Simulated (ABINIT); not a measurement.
# Quasiparticle gap of CaF2 (Fluorite) in ABINIT

Aim: the G0W0 gap of CaF2 (Fluorite) on PBE, step by step.

Calculated with ABINIT 10.8.3; PBE and many-body steps on it, plane waves.

Report form: the programs' logs are mostly left out.

### 1. The structure

It takes space group Fm-3m (No. 225, cubic). Conventional cell: a = 5.462 Å, b = 5.462 Å, c = 5.462 Å, α = 90.00°, β = 90.00°, γ = 90.00°. Nearest to Ca lie 8 F at 2.37 Å. Nearest to F lie 4 Ca at 2.37 Å. Farther neighbours and most contacts between anions are not listed.

The cell and positions come from the Crystallography Open Database and are kept as given unless a step says otherwise.

### 2. Ground state

This step: ABINIT 10.8.3; DFT, PBE, plane waves, norm-conserving pseudopotentials.

The ground-state density comes first.

run.abi

```
acell 3*1.0 Angstrom
rprim 
  0.000000000000 2.731000000000 2.731000000000
  2.731000000000 0.000000000000 2.731000000000
  2.731000000000 2.731000000000 -0.000000000000
ntypat 2
znucl 20 9
natom 3
typat 1 2 2
xred 
  0.000000000000 0.000000000000 0.000000000000
  0.250000000000 0.250000000000 0.250000000000
  0.750000000000 0.750000000000 0.750000000000
pp_dirpath "pseudos"
pseudos "Ca.upf, F.upf"
ecut 36
ngkpt 6 6 6
nshiftk 1
shiftk 0 0 0
kptopt 1
chksymbreak 0
nband 17
occopt 1
tolvrs 1e-10
nstep 60
prtwf 0
optforces 0
optstress 0
indata_prefix "in"
outdata_prefix "out"
tmpdata_prefix "tmp"
```

The run is started by

```console
$ OMP_NUM_THREADS=1 mpirun -n 4 abinit run.abi > log
```

Run time: 9.3 s. Hardware: 4 MPI ranks of Arm Neoverse V1, shared host; peak memory 0.29 GiB.

This step gave:

- total energy: -2402.3501 eV
- gap: 7.332 eV
- k of the valence top: 0.5, 0.5, 0
- k of the conduction bottom: 0, 0, 0
- least direct gap: 7.585 eV

The gap is indirect, with the least direct gap 0.25 eV higher.

### 3. Bands along the symmetry lines

Levels along a band path, at the cheap level, show where the edges lie and whether the meshes to come will hold them.

run.abi

```
acell 3*1.0 Angstrom
rprim 
  0.000000000000 2.731000000000 2.731000000000
  2.731000000000 0.000000000000 2.731000000000
  2.731000000000 2.731000000000 -0.000000000000
ntypat 2
znucl 20 9
natom 3
typat 1 2 2
xred 
  0.000000000000 0.000000000000 0.000000000000
  0.250000000000 0.250000000000 0.250000000000
  0.750000000000 0.750000000000 0.750000000000
pp_dirpath "pseudos"
pseudos "Ca.upf, F.upf"
ecut 36
iscf -2
irdden 1
kptopt 0
nkpt 50
kpt 
  0.00000000 0.00000000 0.00000000
  0.06250000 0.00000000 0.06250000
  0.12500000 0.00000000 0.12500000
  0.18750000 0.00000000 0.18750000
  0.25000000 0.00000000 0.25000000
  0.31250000 0.00000000 0.31250000
  0.37500000 0.00000000 0.37500000
  0.43750000 0.00000000 0.43750000
  0.50000000 0.00000000 0.50000000
  0.51562500 0.03125000 0.51562500
  0.53125000 0.06250000 0.53125000
  0.54687500 0.09375000 0.54687500
  0.56250000 0.12500000 0.56250000
  0.57812500 0.15625000 0.57812500
  0.59375000 0.18750000 0.59375000
  0.60937500 0.21875000 0.60937500
  0.62500000 0.25000000 0.62500000
  0.37500000 0.37500000 0.75000000
  0.32812500 0.32812500 0.65625000
  0.28125000 0.28125000 0.56250000
  0.23437500 0.23437500 0.46875000
  0.18750000 0.18750000 0.37500000
  0.14062500 0.14062500 0.28125000
  0.09375000 0.09375000 0.18750000
  0.04687500 0.04687500 0.09375000
  0.00000000 0.00000000 0.00000000
  0.06250000 0.06250000 0.06250000
  0.12500000 0.12500000 0.12500000
  0.18750000 0.18750000 0.18750000
  0.25000000 0.25000000 0.25000000
  0.31250000 0.31250000 0.31250000
  0.37500000 0.37500000 0.37500000
  0.43750000 0.43750000 0.43750000
  0.50000000 0.50000000 0.50000000
  0.50000000 0.46875000 0.53125000
  0.50000000 0.43750000 0.56250000
  0.50000000 0.40625000 0.59375000
  0.50000000 0.37500000 0.62500000
  0.50000000 0.34375000 0.65625000
  0.50000000 0.31250000 0.68750000
  0.50000000 0.28125000 0.71875000
  0.50000000 0.25000000 0.75000000
  0.50000000 0.21875000 0.71875000
  0.50000000 0.18750000 0.68750000
  0.50000000 0.15625000 0.65625000
  0.50000000 0.12500000 0.62500000
  0.50000000 0.09375000 0.59375000
  0.50000000 0.06250000 0.56250000
  0.50000000 0.03125000 0.53125000
  0.50000000 0.00000000 0.50000000
istwfk *1
nband 19
nbdbuf 2
tolwfr 1e-08
nstep 40
prtwf 0
prtvol 0
indata_prefix "in"
outdata_prefix "out"
tmpdata_prefix "tmp"
```

Elapsed: 13 s, on 4 MPI ranks; peak memory 0.28 GiB; 53 s of CPU time.

This step gave:

* gap: 7.332 eV
* k of the valence top: 0.5, 0, 0.5
* k of the conduction bottom: 0, 0, 0
* least direct gap: 7.585 eV

The gap is 7.332 eV, as in the run before at this level.

Electronic bands along the path, in eV, zero at the top of the highest filled band:

```csv
point,band 9,band 10,band 11,band 12,band 13,band 14,band 15,band 16
Γ,-2.09,-0.25,-0.25,-0.25,7.33,9.19,9.19,11.23
halfway,-1.60,-1.13,-0.25,-0.25,8.63,9.51,9.61,10.51
X,-1.64,-0.36,-0.36,0.00,8.14,9.54,10.10,10.88
halfway,-1.60,-0.43,-0.38,-0.02,8.22,9.59,10.02,10.67
U,-1.49,-0.64,-0.44,-0.10,8.40,9.73,9.83,10.36
jump to K,-1.49,-0.64,-0.44,-0.10,8.40,9.73,9.83,10.36
halfway,-1.33,-1.17,-0.80,-0.22,8.82,9.29,9.58,10.57
Γ,-2.09,-0.25,-0.25,-0.25,7.33,9.19,9.19,11.23
halfway,-1.67,-0.81,-0.50,-0.50,8.63,9.30,9.30,10.85
L,-1.28,-1.23,-0.83,-0.83,9.40,9.40,9.77,10.77
halfway,-1.26,-0.96,-0.49,-0.42,8.75,9.58,9.88,10.33
W,-1.03,-1.03,-0.27,-0.09,8.47,9.76,9.95,9.95
halfway,-1.47,-0.56,-0.32,-0.04,8.29,9.64,9.95,10.48
X,-1.64,-0.36,-0.36,0.00,8.14,9.54,10.10,10.88
```

### 4. Empty states on the mesh, 4×4×4 mesh, 86 bands

The sums over transitions need many empty states on a uniform mesh; this step solves for them.

run.abi

```
acell 3*1.0 Angstrom
rprim 
  0.000000000000 2.731000000000 2.731000000000
  2.731000000000 0.000000000000 2.731000000000
  2.731000000000 2.731000000000 -0.000000000000
ntypat 2
znucl 20 9
natom 3
typat 1 2 2
xred 
  0.000000000000 0.000000000000 0.000000000000
  0.250000000000 0.250000000000 0.250000000000
  0.750000000000 0.750000000000 0.750000000000
pp_dirpath "pseudos"
pseudos "Ca.upf, F.upf"
ecut 36
ngkpt 4 4 4
nshiftk 1
shiftk 0 0 0
kptopt 1
chksymbreak 0
irdden 1
istwfk *1
nband 86
prtvol 0
optdriver 6
gwr_task "HDIAGO"
paral_kgb 0
occopt 1
indata_prefix "in"
outdata_prefix "out"
tmpdata_prefix "tmp"
```

Elapsed: 37 s, on 4 MPI ranks; peak memory 2 GiB.

This step gave:

```
gap                                                           : 7.332 eV
k of the valence top                                          : 0.5, 0.5, 0
k of the conduction bottom                                    : 0, 0, 0
least direct gap                                              : 7.585 eV
k points computed                                             : 8
lowest point of the top converged band, above the valence top : 73.7226 eV
```

On this mesh the gap is 7.332 eV.

### 5. Screening, 4×4×4 mesh, 78 bands, screening to 136.1 eV

The RPA dielectric matrix is built and inverted for each q.

This step: RPA screening on PBE, plane waves, norm-conserving pseudopotentials.

run.abi: that of step 4 with these lines changed.

```diff
@@ -21,10 +21,11 @@
 chksymbreak 0
-irdden 1
 istwfk *1
-nband 86
-prtvol 0
-optdriver 6
-gwr_task "HDIAGO"
-paral_kgb 0
 occopt 1
+irdwfk 1
+optdriver 3
+nband 78
+ecuteps 5
+inclvkb 2
+awtr 1
+symchi 1
 indata_prefix "in"
```

Wall time 16 s (4 MPI ranks); peak memory 0.65 GiB; 63 s of CPU time.

This step gave:

* ε∞ with local fields, on this mesh, along the program's q direction: 2.179
* the same without local fields: 2.355
* plasma frequency: 28.50 eV
* plane waves in the screening matrix: 137

Local fields lower ε∞ by 7 %. On a Γ-centred mesh this coarse the value itself is usually too large, while a short band sum pulls it down.

### 6. Self-energy, 4×4×4 mesh, 78 bands, screening to 136.1 eV

The self-energy is evaluated for the states that the input lists, and the levels follow from it, in one-shot runs by the linearised quasiparticle equation.

This step: G0W0 on PBE, plane waves, norm-conserving pseudopotentials.

run.abi: that of step 5 with these lines changed.

```diff
@@ -24,8 +24,17 @@
 irdwfk 1
-optdriver 3
+optdriver 4
 nband 78
+gwcalctyp 0
+ecutsigx 36
+symsigma 1
+nkptgw 2
+kptgw 
+  0.5000000000 0.5000000000 0.0000000000
+  0.0000000000 0.0000000000 0.0000000000
+bdgw 
+  10 14
+  10 15
 ecuteps 5
-inclvkb 2
-awtr 1
-symchi 1
+irdscr 1
+ppmodel 1
 indata_prefix "in"
```

It took 5.2 s on 4 MPI ranks; peak memory 0.59 GiB; 20 s of CPU time.

This step gave:

```
G0W0 gap on the points computed              : 10.24 eV
starting gap on the mesh                     : 7.332 eV
k of the valence top                         : 0.5, 0.5, 0
k of the conduction bottom                   : 0, 0, 0
Z at the valence top                         : 0.819
Z at the conduction bottom                   : 0.892
least direct G0W0 gap on the computed points : 10.56 eV
```

The gap on the mesh goes from 7.33 eV to 10.24 eV, a correction of +2.90 eV.

Limits: finite bands, cutoff and mesh; coarse k mesh. v1 is the top filled band, c1 the lowest empty one. The levels before and after the correction (eV, zero at the valence-band top of each column):

```csv
,conduction bottom,valence top
Kohn-Sham,7.33,0.00
G0W0,10.24,0.00
```

```csv
,level,energy (eV)
Kohn-Sham,(0.5 0.5 0) v3-v2,-0.358
Kohn-Sham,(0.5 0.5 0) v1,0.000
Kohn-Sham,(0.5 0.5 0) c1,8.145
Kohn-Sham,(0.5 0.5 0) c2,9.541
Kohn-Sham,Γ v3-v1,-0.253
Kohn-Sham,Γ c1,7.332
Kohn-Sham,Γ c2-c3,9.190
G0W0,(0.5 0.5 0) v3-v2,-0.410
G0W0,(0.5 0.5 0) v1,0.000
G0W0,(0.5 0.5 0) c1,12.556
G0W0,(0.5 0.5 0) c2,14.849
G0W0,Γ v3-v1,-0.324
G0W0,Γ c1,10.236
G0W0,Γ c2-c3,14.461
```

### 7. Where the time went

Times are wall times on 4 MPI ranks of Arm Neoverse V1, shared host, good to a factor of about two.

```csv
step,time,share,memory (GiB)
ground state,9.3 s,12 %,0.29
bands along the symmetry lines,13 s,17 %,0.28
empty states on the mesh,37 s,46 %,2.0
screening,16 s,20 %,0.65
self-energy,5.2 s,6 %,0.59
```

### 8. What came out

```
PBE gap              : 7.33 eV, indirect
G0W0 gap on the mesh : 10.24 eV
GW settings          : 4×4×4 mesh, 78 bands, screening to 136.1 eV, Godby-Needs plasmon pole
known limits         : not at the basis limit; coarse k mesh
```

G0W0 moves the gap on the mesh from 7.33 eV to 10.24 eV (+2.90 eV), with Z of 0.82 and 0.89 at the edges. Local fields lower the RPA ε∞ on this mesh from 2.36 to 2.18; a Γ-centred mesh this coarse tends to raise both, most where the direct gap is narrow, while a short band sum lowers them. Only 2 of the mesh's irreducible points were corrected, so a valley elsewhere could overtake. The dearest step here is «empty states on the mesh». Bands and cutoff are finite, so the gap is not at the basis limit. The miss can reach some tenths of an eV and take either sign; the mesh is an error of its own. In the G0W0 run levels were corrected at 2 k points alone, so a gap called «on the mesh» is the least over those, and an edge elsewhere would be missed. The 4×4×4 mesh is coarse for this cell, which bears on the long-range parts of exchange and screening.

[Paths, hosts, dates, memory and timing lines, banners, echoed tables and standing remarks are left out of the program output.]

[Logs are printed without paths, hosts, clocks, repeated set-up lines and the standing remarks that a program may print on its own settings, such as how far it seeks lower states.]

[Runs of the session that timed out or met a known fault of the program may be left out.]

[Hosts, paths, dates, database ids (printed as entryN), source tags and the programs' standing remarks are cut or masked in the printed files.]

[G0W0 gaps are taken among the corrected bands and points alone; a level outside them can change the order at an edge.]

[Where the unnamed code stands beside ABINIT at settings called matched, ABINIT's density can come from a denser mesh and the files from another edition; pairs whose starting gaps differed by over 0.03 eV were left out, so agreement reads better than it is.]
